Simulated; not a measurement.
**Charge state 0 of Nb_Si in SiC (P6_3mc)**

Aim: the structure, spin and electronic states of Nb_Si in SiC (P6_3mc) with charge 0. The model is a cell of 108 host atoms with 1 Si taken out and 1 Nb put in.

Program: an electronic-structure code. Level of theory: plane-wave PAW DFT, r2SCAN; relaxation and single points of a defect supercell. Results are calculated unless marked as measured.

### 1. Set-up

The cell holds 108 atoms: 53 Si, 54 C and 1 Nb. Cell: a = 9.236 Å, b = 9.236 Å, c = 15.108 Å, α = 90.0°, β = 90.0°, γ = 120.0°. It derives from SiC (space group P6_3mc). Nearest the centre at fractional (0.667, 0.667, 0.500): Nb101 at 0.00 Å, C71 at 1.89 Å, C107 at 1.89 Å, C59 at 1.89 Å, C104 at 1.89 Å, Si77 at 3.08 Å, Si53 at 3.08 Å, Si5 at 3.08 Å.

The host's dielectric constants go in as inputs: (7.09, 7.09, 7.35) for the electrons alone, (10.43, 10.43, 10.95) with the ions, computed on the host (DFPT, PBEsol, on the r2SCAN cell), and a cell off the functional's own equilibrium shifts the ionic part.

The cell's shortest repeat is 9.2 Å.

Spin is on, and the cell's moment is fixed at 1 μB.

### 2. Relaxation, r2SCAN

Each atom starts 0.05 Å or so off its site in a random direction: a symmetric start keeps its symmetry, and would miss off-centre moves and Jahn–Teller distortions. Forces are taken at one point at (¼, ¼, ¼). The electron count is odd, so at least one spin is unpaired; this run locks the moment at 1 μB.

Contents of q0_M1.relax/input.yaml:

```yaml
crystal:
  lattice:
    - [9.23599493, 0.0, 0.0]
    - [-4.61799746, 7.99860624, 0.0]
    - [0.0, 0.0, 15.1078644]
  atoms:
    - { symbol: Si, position: [0.11111111, 0.22222222, 0.8329854] }
    - { symbol: Si, position: [0.22222222, 0.11111111, 0.3329854] }
[... 2 atom lines left out ...]
    - { symbol: Si, position: [0.0, 0.0, 0.49972248] }
[... 2 atom lines left out ...]
    - { symbol: C, position: [0.0, 0.0, 0.37436694] }
[... 2 atom lines left out ...]
    - { symbol: C, position: [0.22222222, 0.11111111, 0.54152848] }
[... 2 atom lines left out ...]
    - { symbol: Si, position: [0.22222222, 0.44444444, 0.3329854] }
    - { symbol: Si, position: [0.22222222, 0.44444444, 0.66650102] }
[... 7 atom lines left out ...]
    - { symbol: C, position: [0.22222222, 0.44444444, 0.54152848] }
[... 5 atom lines left out ...]
    - { symbol: Si, position: [0.0, 0.66666667, 0.49972248] }
[... 2 atom lines left out ...]
    - { symbol: C, position: [0.0, 0.66666667, 0.37436694] }
    - { symbol: C, position: [0.11111111, 0.88888889, 0.70799668] }
[... 1 atom line left out ...]
    - { symbol: C, position: [0.22222222, 0.77777778, 0.54152848] }
[... 5 atom lines left out ...]
    - { symbol: Si, position: [0.33333333, 0.0, 0.49972248] }
[... 3 atom lines left out ...]
    - { symbol: C, position: [0.44444444, 0.22222222, 0.70799668] }
[... 1 atom line left out ...]
    - { symbol: C, position: [0.55555556, 0.11111111, 0.54152848] }
[... 2 atom lines left out ...]
    - { symbol: Si, position: [0.55555556, 0.44444444, 0.3329854] }
    - { symbol: Si, position: [0.55555556, 0.44444444, 0.66650102] }
[... 1 atom line left out ...]
    - { symbol: Si, position: [0.33333333, 0.33333333, 0.49972248] }
[... 2 atom lines left out ...]
    - { symbol: C, position: [0.33333333, 0.33333333, 0.37436694] }
    - { symbol: C, position: [0.44444444, 0.55555556, 0.70799668] }
    - { symbol: C, position: [0.55555556, 0.44444444, 0.20799668] }
    - { symbol: C, position: [0.55555556, 0.44444444, 0.54152848] }
[... 2 atom lines left out ...]
    - { symbol: Si, position: [0.55555556, 0.77777778, 0.3329854] }
    - { symbol: Si, position: [0.55555556, 0.77777778, 0.66650102] }
[... 1 atom line left out ...]
    - { symbol: Si, position: [0.33333333, 0.66666667, 0.49972248] }
[... 2 atom lines left out ...]
    - { symbol: C, position: [0.33333333, 0.66666667, 0.37436694] }
    - { symbol: C, position: [0.44444444, 0.88888889, 0.70799668] }
    - { symbol: C, position: [0.55555556, 0.77777778, 0.20799668] }
    - { symbol: C, position: [0.55555556, 0.77777778, 0.54152848] }
[... 2 atom lines left out ...]
    - { symbol: Si, position: [0.88888889, 0.11111111, 0.3329854] }
    - { symbol: Si, position: [0.88888889, 0.11111111, 0.66650102] }
[... 1 atom line left out ...]
    - { symbol: Si, position: [0.66666667, 0.0, 0.49972248] }
[... 2 atom lines left out ...]
    - { symbol: C, position: [0.66666667, 0.0, 0.37436694] }
[... 2 atom lines left out ...]
    - { symbol: C, position: [0.88888889, 0.11111111, 0.54152848] }
[... 2 atom lines left out ...]
    - { symbol: Si, position: [0.88888889, 0.44444444, 0.3329854] }
    - { symbol: Si, position: [0.88888889, 0.44444444, 0.66650102] }
[... 1 atom line left out ...]
    - { symbol: Si, position: [0.66666667, 0.33333333, 0.49972248] }
[... 2 atom lines left out ...]
    - { symbol: C, position: [0.66666667, 0.33333333, 0.37436694] }
    - { symbol: C, position: [0.77777778, 0.55555556, 0.70799668] }
[... 1 atom line left out ...]
    - { symbol: C, position: [0.88888889, 0.44444444, 0.54152848] }
[... 2 atom lines left out ...]
    - { symbol: Si, position: [0.88888889, 0.77777778, 0.3329854] }
    - { symbol: Si, position: [0.88888889, 0.77777778, 0.66650102] }
[... 1 atom line left out ...]
    - { symbol: Nb, position: [0.66666667, 0.66666667, 0.49972248] }
[... 2 atom lines left out ...]
    - { symbol: C, position: [0.66666667, 0.66666667, 0.37436694] }
    - { symbol: C, position: [0.77777778, 0.88888889, 0.70799668] }
    - { symbol: C, position: [0.88888889, 0.77777778, 0.20799668] }
    - { symbol: C, position: [0.88888889, 0.77777778, 0.54152848] }
    - { symbol: C, position: [0.77777778, 0.88888889, 0.04152848] }
  host:
    repeats: [3, 3, 1]
    atoms:
      - { symbol: Si, position: [0.33333333, 0.66666667, 0.8329854] }
      - { symbol: Si, position: [0.66666667, 0.33333333, 0.3329854] }
      # ... 10 more atoms of the perfect host
basis:
  ecutwfc: 500
  xc_grid: 2
hamiltonian:
  xc: r2scan
  pseudopotentials: { kind: paw, paw: { folder: soft_1 } }
kpoints:
  mp_grid: { grid: [1, 1, 1], shift: [0.25, 0.25, 0.25] }
magnetization:
  spin_polarized: true
  initial_magnetization: 1
  spin_locking: { lock_magnetization: hard }
scf:
  occupations: { method: fixed }
  max_iter: 100
output:
  forces: true
  charged_corrections:
    epsilon: [7.09, 7.09, 7.35]
    static_epsilon: [10.43, 10.43, 10.95]
    defect_position: [0.666667, 0.666667, 0.499722]
relax:
  f_tol: 0.02
  max_steps: 80
  random_displacement: { amplitude: 0.05, seed: 8703 }
checkpoint:
  write: "../q0_M1.relax.run"
  compress: false
  write_wavefunctions: true
  write_every: 100000
```

On the command line:

```bash
$ dft run input.yaml --threads 4 --pin off --max-ram 15073MiB --backend cpu --events-out ev --progress --plain --runs-dir out
```

Numbers of over 12 decimals in the logs are rounded to 6 here.

The log of the run:

```text
[... repeated set-up lines and file paths are left out, and long positions are rounded to six places ...]
Warning: This run holds its total moment fixed (magnetization.spin_locking.lock_magnetization: hard) and mixes its density by anderson or broyden (scf.mixing.algorithm, typed or taken by auto). [...]
Engine: dft, aarch64-unknown-linux-gnu
Pseudopotentials: kind: paw
Pseudopotential: Si, paw, valence charge 4, recommended cutoff 500 eV (meta_gga), soft_1/Si.paw
Pseudopotential: C, paw, valence charge 4, recommended cutoff 500 eV (meta_gga), soft_1/C.paw
Pseudopotential: Nb, paw, valence charge 13, recommended cutoff 500 eV (meta_gga), soft_1/Nb.paw
Functional definition: r2SCAN
  parameter k0 = 0.174
  parameter k1 = 0.065
  parameter a1 = 4.9479
  exchange = r2scan_x(k0 = k0, k1 = k1, a1 = a1)
  correlation = r2scan_c
Crystal: 108 atoms, lattice volume = 1116.095 Å³
Basis set: ecut = 500 eV, 28399 PW (Γ), exchange–correlation on 144×144×240 points (8 copies of the dense FFT grid, shifted against one another)
Bands: 329, of which v1, the nominal top of the filled ones, is band 221 counted from 1 (220 counted from 0)
Symmetry: 1 space group operations
k-points: 1
Non-local potential: Si, projectors of the file, l = 0: 2, l = 1: 2, l = 2: 1
Non-local potential: C, projectors of the file, l = 0: 2, l = 1: 2, l = 2: 1
Non-local potential: Nb, projectors of the file, l = 0: 3, l = 1: 2, l = 2: 2, l = 3: 1
PAW form: soft (Blöchl's): semilocal exchange-correlation on the pseudo side does not see the compensation charge
PAW frozen core: Si, regenerated for the run's functional (the file was generated under x = pbe(κ = 0.804, μ = 0.219515), c = pbe(β = 0.066725))
PAW frozen core: C, regenerated for the run's functional (the file was generated under x = pbe(κ = 0.804, μ = 0.219515), c = pbe(β = 0.066725))
PAW frozen core: Nb, regenerated for the run's functional (the file was generated under x = pbe(κ = 0.804, μ = 0.219515), c = pbe(β = 0.066725))
PAW one-centre angular grid: Si, 302 points (default); XC on 160 Gauss nodes
PAW one-centre angular grid: C, 302 points (default); XC on 219 of its mesh's 2255 points in the sphere
PAW one-centre angular grid: Nb, 590 points (default); XC on 160 Gauss nodes
Initial density: superposition of atomic densities (chi_scale 0.1, normalization cell, long waves kept (reshape's long-wave potential 0.44 eV rms))
Starting moments: Σ|m| = 1 μB on 108 of 108 sites
Initial wavefunctions: pseudopotential atomic-orbital guess
Functional: x = r2scan, c = r2scan; τ floored in thin density (d = 2e-4 eV/Å³)
SCF iter   1: F=—  HF=-52127.284364 eV  |F-HF|=—  |Δ(HF+E_count)|=         —  Δρ=7.28e-2 (↑7.26e-2 ↓7.28e-2)  dr2=2.98e2  dr2_τ=7.66e0  dr2_m=1.74e-1  M=1.000 μB ∫|m|=1.016 μB  β_m=1.20  ethr=3.10e-3  ⟨swp⟩=5.0  Hψ=2232  notcnv=0  defer=210
preconditioner: auto → Resta (q_TF=auto, 2.337 Å⁻¹)  ε∞=3.9  [insulator: Δε(μ)=0.174 eV  Ē_g=13.591 eV  n_scr=244 (ndim 8)  ℏωp=23.1 eV  f_vac=0.000  ε∞_Penn≈3.9]
spin=Collinear: Resta preconditioning applied to the charge; magnetization (m = ρ↑ − ρ↓) channel mixes plain (no charge-response kernel on spin).
SCF iter   2: F=—  HF=-52068.773985 eV  |F-HF|=—  |Δ(HF+E_count)|=    5.85e1  Δρ=4.23e-2 (↑4.22e-2 ↓4.23e-2)  dr2=9.87e1  dr2_τ=4.02e-1  dr2_m=2.63e-3  M=1.000 μB ∫|m|=1.117 μB  β_m=1.20  ethr=3.10e-3  ⟨swp⟩=3.0  Hψ=1130  notcnv=0  defer=210  κ⁻¹=1.0e0(r=1)
SCF iter   3: F=—  HF=-52050.150450 eV  |F-HF|=—  |Δ(HF+E_count)|=    1.86e1  Δρ=1.59e-2 (↑1.59e-2 ↓1.59e-2)  dr2=7.89e0  dr2_τ=4.27e-2  dr2_m=9.09e-3  M=1.000 μB ∫|m|=1.178 μB  β_m=1.20  ethr=3.10e-3  ⟨swp⟩=4.0  Hψ=1590  notcnv=0  defer=210  κ⁻¹=6.5e-2(r=2)
SCF iter   4: F=—  HF=-52051.014105 eV  |F-HF|=—  |Δ(HF+E_count)|=   8.64e-1  Δρ=1.08e-2 (↑1.08e-2 ↓1.07e-2)  dr2=3.03e0  dr2_τ=1.64e-2  dr2_m=5.08e-3  M=1.000 μB ∫|m|=1.177 μB  β_m=1.20  ethr=1.79e-3  ⟨swp⟩=3.0  Hψ=893  notcnv=0  defer=213  κ⁻¹=3.3e-3(r=3)
SCF iter   5: F=—  HF=-52051.429659 eV  |F-HF|=—  |Δ(HF+E_count)|=   4.16e-1  Δρ=3.29e-3 (↑3.29e-3 ↓2.26e-3)  dr2=3.92e-1  dr2_τ=1.10e-2  dr2_m=4.03e-2  M=1.000 μB ∫|m|=1.200 μB  β_m=1.20  ethr=6.87e-4  ⟨swp⟩=4.0  Hψ=1256  notcnv=0  defer=208  κ⁻¹=1.6e-3(r=4)
SCF iter   6: F=—  HF=-52051.497811 eV  |F-HF|=—  |Δ(HF+E_count)|=   6.82e-2  Δρ=2.44e-3 (↑2.44e-3 ↓1.09e-3)  dr2=2.84e-1  dr2_τ=3.27e-3  dr2_m=1.59e-2  M=1.000 μB ∫|m|=1.187 μB  β_m=1.20  ethr=8.89e-5  ⟨swp⟩=3.0  Hψ=1012  notcnv=0  defer=213  κ⁻¹=2.3e-4(r=5)
SCF iter   7: F=—  HF=-52051.495396 eV  |F-HF|=—  |Δ(HF+E_count)|=   2.41e-3  Δρ=1.10e-3 (↑1.10e-3 ↓6.66e-4)  dr2=5.27e-2  dr2_τ=3.08e-4  dr2_m=1.88e-3  M=1.000 μB ∫|m|=1.176 μB  β_m=1.20  ethr=6.44e-5  ⟨swp⟩=3.5  Hψ=905  notcnv=0  defer=213  κ⁻¹=5.4e-5(r=6)
SCF iter   8: F=—  HF=-52051.493927 eV  |F-HF|=—  |Δ(HF+E_count)|=   1.47e-3  Δρ=4.70e-4 (↑4.57e-4 ↓4.70e-4)  dr2=5.37e-3  dr2_τ=4.22e-5  dr2_m=5.90e-5  M=1.000 μB ∫|m|=1.174 μB  β_m=1.20  ethr=1.19e-5  ⟨swp⟩=4.0  Hψ=908  notcnv=0  defer=213  κ⁻¹=1.2e-5(r=7)
SCF iter   9: F=—  HF=-52051.495292 eV  |F-HF|=—  |Δ(HF+E_count)|=   1.36e-3  Δρ=2.69e-4 (↑2.69e-4 ↓2.05e-4)  dr2=3.74e-3  dr2_τ=3.00e-5  dr2_m=8.02e-5  M=1.000 μB ∫|m|=1.173 μB  β_m=1.20  ethr=1.22e-6  ⟨swp⟩=2.0  Hψ=1102  notcnv=0  defer=213  κ⁻¹=3.4e-6(r=8)
SCF iter  10: F=—  HF=-52051.495368 eV  |F-HF|=—  |Δ(HF+E_count)|=   7.57e-5  Δρ=8.87e-5 (↑8.87e-5 ↓8.29e-5)  dr2=3.59e-4  dr2_τ=2.72e-6  dr2_m=6.46e-6  M=1.000 μB ∫|m|=1.173 μB  β_m=1.20  ethr=8.47e-7  ⟨swp⟩=2.0  Hψ=885  notcnv=0  defer=213  κ⁻¹=1.8e-6(r=8)
SCF iter  11: F=—  HF=-52051.495434 eV  |F-HF|=—  |Δ(HF+E_count)|=   6.65e-5  Δρ=3.47e-5 (↑3.47e-5 ↓3.11e-5)  dr2=5.68e-5  dr2_τ=3.36e-7  dr2_m=8.05e-7  M=1.000 μB ∫|m|=1.173 μB  β_m=1.20  ethr=8.14e-8  ⟨swp⟩=2.5  Hψ=896  notcnv=0  defer=213  κ⁻¹=7.9e-6(r=8)
SCF iter  12: F=—  HF=-52051.495441 eV  |F-HF|=—  |Δ(HF+E_count)|=   6.66e-6  Δρ=1.40e-5 (↑1.35e-5 ↓1.40e-5)  dr2=6.34e-6  dr2_τ=8.78e-8  dr2_m=5.70e-7  M=1.000 μB ∫|m|=1.173 μB  β_m=1.20  ethr=2.27e-9  ⟨swp⟩=2.0  Hψ=1887  notcnv=0  κ⁻¹=2.2e-6(r=8)
SCF iter  13: F=-52051.495442 eV  HF=-52051.495443 eV  |F-HF|=7.40e-7  |Δ(HF+E_count)|=   1.78e-6  Δρ=8.48e-6 (↑8.32e-6 ↓8.48e-6)  dr2=2.13e-6  dr2_τ=1.63e-8  dr2_m=3.57e-8  M=1.000 μB ∫|m|=1.173 μB  ethr=1.44e-9  ⟨swp⟩=3.5  Hψ=1549  notcnv=0
SCF 1 converged in 13 iterations: F = -52051.495442 eV  dr2 = 2.13e-6
  greatest PAW one-centre occupation: 1.001 electrons in one spin orbital (limit 2), on the Nb atom at site 100 (counted from 0), in its partial waves of l = 0
[...]
relax step   7: F+E_penalty+E_count = -52057.03152324 eV  Δ(F+E_penalty+E_count) = +1.638e-3 eV  max|allowed force component| = 1.157e-1 eV/Å  Δτ_max = 0.0081 Å  (8 SCF iters, rejected (line search))
SCF iter   1: F=—  HF=-52057.033894 eV  |F-HF|=—  |Δ(HF+E_count)|=         —  Δρ=2.42e-4 (↑2.42e-4 ↓2.39e-4)  dr2=3.11e-3  dr2_τ=8.88e-4  dr2_m=1.28e-5  M=1.000 μB ∫|m|=1.168 μB  β_m=1.20  ethr=7.15e-6  ⟨swp⟩=5.0  Hψ=1163  notcnv=0  defer=213
SCF iter   2: F=—  HF=-52057.034092 eV  |F-HF|=—  |Δ(HF+E_count)|=   1.98e-4  Δρ=1.75e-4 (↑1.74e-4 ↓1.75e-4)  dr2=1.56e-3  dr2_τ=2.60e-6  dr2_m=2.47e-7  M=1.000 μB ∫|m|=1.168 μB  β_m=1.20  ethr=7.06e-7  ⟨swp⟩=2.0  Hψ=900  notcnv=0  defer=213  κ⁻¹=1.0e0(r=1)
SCF iter   3: F=—  HF=-52057.033710 eV  |F-HF|=—  |Δ(HF+E_count)|=   3.82e-4  Δρ=7.63e-5 (↑7.63e-5 ↓7.55e-5)  dr2=2.47e-4  dr2_τ=8.20e-7  dr2_m=1.58e-7  M=1.000 μB ∫|m|=1.168 μB  β_m=1.20  ethr=3.54e-7  ⟨swp⟩=2.5  Hψ=836  notcnv=0  defer=212  κ⁻¹=2.8e-1(r=2)
SCF iter   4: F=—  HF=-52057.033665 eV  |F-HF|=—  |Δ(HF+E_count)|=   4.53e-5  Δρ=2.83e-5 (↑2.76e-5 ↓2.83e-5)  dr2=2.62e-5  dr2_τ=1.25e-7  dr2_m=3.06e-8  M=1.000 μB ∫|m|=1.169 μB  β_m=1.20  ethr=5.61e-8  ⟨swp⟩=2.0  Hψ=847  notcnv=0  defer=206  κ⁻¹=5.0e-3(r=3)
SCF iter   5: F=—  HF=-52057.033212 eV  |F-HF|=—  |Δ(HF+E_count)|=   4.53e-4  Δρ=1.13e-5 (↑1.13e-5 ↓1.11e-5)  dr2=3.14e-6  dr2_τ=2.25e-8  dr2_m=2.80e-8  M=1.000 μB ∫|m|=1.169 μB  β_m=1.20  ethr=5.94e-9  ⟨swp⟩=2.0  Hψ=893  notcnv=0  defer=204  κ⁻¹=6.0e-4(r=4)
SCF iter   6: F=—  HF=-52057.033213 eV  |F-HF|=—  |Δ(HF+E_count)|=   9.83e-7  Δρ=5.58e-6 (↑5.58e-6 ↓5.45e-6)  dr2=7.69e-7  dr2_τ=5.74e-9  dr2_m=5.90e-9  M=1.000 μB ∫|m|=1.169 μB  β_m=1.20  ethr=7.13e-10  ⟨swp⟩=2.5  Hψ=890  notcnv=0  defer=204  κ⁻¹=3.0e-4(r=5)
SCF iter   7: F=—  HF=-52057.033213 eV  |F-HF|=—  |Δ(HF+E_count)|=   3.21e-7  Δρ=1.82e-6 (↑1.80e-6 ↓1.82e-6)  dr2=9.48e-8  dr2_τ=8.15e-10  dr2_m=1.37e-9  M=1.000 μB ∫|m|=1.169 μB  β_m=1.20  ethr=2.27e-11  ⟨swp⟩=2.5  Hψ=1944  notcnv=0  κ⁻¹=4.0e-5(r=6)
SCF iter   8: F=-52057.033213 eV  HF=-52057.033213 eV  |F-HF|=1.01e-8  |Δ(HF+E_count)|=   4.50e-8  Δρ=9.18e-7 (↑8.56e-7 ↓9.18e-7)  dr2=2.38e-8  dr2_τ=1.54e-10  dr2_m=2.00e-10  M=1.000 μB ∫|m|=1.169 μB  ethr=2.15e-11  ⟨swp⟩=3.5  Hψ=1549  notcnv=0
SCF 8 converged in 8 iterations: F = -52057.033213 eV  dr2 = 2.38e-8
relax step   8: F+E_penalty+E_count = -52057.03321348 eV  Δ(F+E_penalty+E_count) = -5.258e-5 eV  max|allowed force component| = 3.941e-3 eV/Å  Δτ_max = 0.0025 Å  (8 SCF iters, accepted)
NSCF: frozen V_eff on 1 k-points
the band table was solved once a step of the walk had ended and its energy, with any forces and stress, was formed, with the checks that follow a solve (3385 applications of the Hamiltonian). They found nothing against the state; [...]
iter 1 solved again at ethr=5.39e-12 eV; its pass at ethr=3.10e-3 eV (dr2=2.38e-8 eV) is discarded
SCF iter   1: F=—  HF=-52057.033213 eV  |F-HF|=—  |Δ(HF+E_count)|=         —  Δρ=9.16e-7 (↑8.55e-7 ↓9.16e-7)  dr2=2.38e-8  dr2_τ=1.54e-10  dr2_m=1.99e-10  M=1.000 μB ∫|m|=1.169 μB  β_m=1.20  ethr=5.39e-12  ⟨swp⟩=1.0  Hψ=1830  notcnv=0
SCF iter   2: F=-52057.033213 eV  HF=-52057.033213 eV  |F-HF|=7.73e-9  |Δ(HF+E_count)|=   6.37e-9  Δρ=6.56e-7 (↑6.11e-7 ↓6.56e-7)  dr2=1.17e-8  dr2_τ=8.17e-11  dr2_m=4.29e-11  M=1.000 μB ∫|m|=1.169 μB  ethr=5.39e-12  ⟨swp⟩=2.5  Hψ=1108  notcnv=0
SCF 9 converged in 2 iterations: F = -52057.033213 eV  dr2 = 1.17e-8
NSCF: frozen V_eff on 1 k-points
the band table was solved once a step of the walk had ended and its energy, with any forces and stress, was formed, with the checks that follow a solve (2114 applications of the Hamiltonian). They found nothing against the state; [...]
SCF converged after 2 iterations
Stability not checked: this state was not tested for a lower state beside it, because the mixer in use, unlike msr1, does not test its closes by its own steps (another_mixer; see scf.mixing.algorithm and scf.lower_state_search)
Magnetization: 1.0000 μB (221.0000 up, 220.0000 down)
Absolute magnetization: 1.1719 μB (∫|ρ↑−ρ↓|, with the PAW one-centre terms)
Spin contamination: 0.0057 ħ² per cell (⟨S²⟩ above its minimum at these occupations)
Per-site moments (μB) at R_I (Å): [(2.061630523605634e-5, 0.776084), (0.000226433, 0.775463), (0.00110409, 0.776359), [... 105 left out ...]
Free energy (F): -52057.033213 eV
Harris-Foulkes:  -52057.033213 eV  (|F-HF|=7.73e-9)
Internal energy: -52057.033213 eV  (E = F + TS)
E sigma→0 (E₀):  -52057.033213 eV
Fermi energy:    11.536017 (↑ 11.536017, ↓ 9.260395) eV
--- Per-component energies (eV) ---
  E_band       = 1243.871787
  E_kinetic    = 7557.940146
  E_local      = -6392.866863  (includes V_loc(G=0)·N_el)
  E_nonlocal   = 2456.272177
  E_hartree    = 2239.710754
  E_xc         = -5589.574909
  E_vxc        = -6539.816124  (∫ρ·V_xc dr)
  E_paw        = -36057.156310  (= ΣΔE_a)
  E_vpaw       = -625.117777  (= ΣTr[D̂ρ^β])
  E_aug_tail   = 0.000809  (compensation charges beyond the density's cutoff)
  E_vtau       = 308.037780  (kinetic-family band-sum trace: ∫τ·v_τ [+ j·A + Jᵃ·Aᵃ] dr)
  E_ewald      = -16265.777843
  E_core_change = -5.581174  (= ΣΔE_core)
  E_smearing   = -0.000000  (= −TS)
  E_closure    = 0.000000  (closes the sum)
  Σ components = -52057.033213   (vs F -52057.033213, Δ=0.00e0)
--- Forces (eV/Å), atoms counted from 1 ---
  atom   1  Si     0.00040023    -0.00051664    -0.00125523
  atom   2  Si     0.00038888    -0.00059690     0.00002805
  [... 2 atoms left out ...]
  atom   5  Si     0.00184308    -0.00032999     0.00187204
  [... 47 atoms left out ...]
  atom  53  Si     0.00102965     0.00033447     0.00130372
  [... 5 atoms left out ...]
  atom  59  C     -0.00238733     0.00241017    -0.00109324
  [... 5 atoms left out ...]
  atom  65  Si     0.00059377     0.00028183     0.00093183
  [... 5 atoms left out ...]
  atom  71  C     -0.00180507     0.00119174    -0.00027239
  [... 5 atoms left out ...]
  atom  77  Si    -0.00043955    -0.00041090     0.00029678
  [... 11 atoms left out ...]
  atom  89  Si     0.00209541    -0.00108307    -0.00006887
  [... 11 atoms left out ...]
  atom 101  Nb     0.00396057    -0.00135507    -0.00289588
  [... 2 atoms left out ...]
  atom 104  C     -0.00125618    -0.00191506    -0.00177864
  [... 2 atoms left out ...]
  atom 107  C     -0.00076310     0.00184583     0.00190768
  [... 1 atom left out ...]
  max |Σ_I F_I| component: 7.15e-2 eV/Å
--- Band table (eV) ---
  k-point 0 ↑: bands = ["-45.9556", "-21.6006", "-21.5966", "-21.5378", [... 321 left out ...] "18.2532", "18.2799", "18.3196", "18.3423"]
  k-point 0 ↓: bands = ["-45.4507", "-21.4140", "-20.8066", "-20.7385", [... 321 left out ...] "18.2623", "18.2869", "18.3259", "18.3540"]
--- Relaxed structure (8 steps of the walk, 6 accepted, 0 SCFs on fresh bases) ---
  F+E_penalty+E_count = -52057.03321348 eV   max|allowed force component| = 3.941e-3 eV/Å
  atoms:
    - { symbol: Si, position: [0.111612, 0.221467, 0.833091] }
    - { symbol: Si, position: [0.221611, 0.111355, 0.332892] }
    [... 2 atoms left out ...]
    - { symbol: Si, position: [0.002106, 0.000856, 0.500485] }
    [... 47 atoms left out ...]
    - { symbol: Si, position: [0.332267, 0.330982, 0.500510] }
    [... 5 atoms left out ...]
    - { symbol: C, position: [0.550432, 0.428424, 0.546582] }
    [... 5 atoms left out ...]
    - { symbol: Si, position: [0.330055, 0.667488, 0.499937] }
    [... 5 atoms left out ...]
    - { symbol: C, position: [0.546269, 0.787087, 0.544726] }
    [... 5 atoms left out ...]
    - { symbol: Si, position: [0.665674, 0.003163, 0.499924] }
    [... 11 atoms left out ...]
    - { symbol: Si, position: [0.666383, 0.330926, 0.499963] }
    [... 11 atoms left out ...]
    - { symbol: Nb, position: [0.665545, 0.667501, 0.496570] }
    [... 2 atoms left out ...]
    - { symbol: C, position: [0.664370, 0.668447, 0.361233] }
    [... 2 atoms left out ...]
    - { symbol: C, position: [0.904665, 0.782758, 0.546586] }
    [... 1 atom left out ...]
```

The job ended after 11 min (4 threads of Arm Neoverse V1, shared host; peak memory 5.4 GiB).

[end of part 1 of 2]

[Logs are printed without paths, hosts, clocks, repeated set-up lines and the standing remarks that a program may print on its own settings, such as how far it seeks lower states.]

[Hosts, paths, dates, database ids (printed as entryN), source tags and the programs' standing remarks are cut or masked in the printed files.]

[A defect's name tells the site on which it was built; relaxed atoms can leave that site.]

[For some hosts the program warned that the k-mesh of the response run may be too coarse for force constants and the static dielectric constant; such warnings are not shown here.]
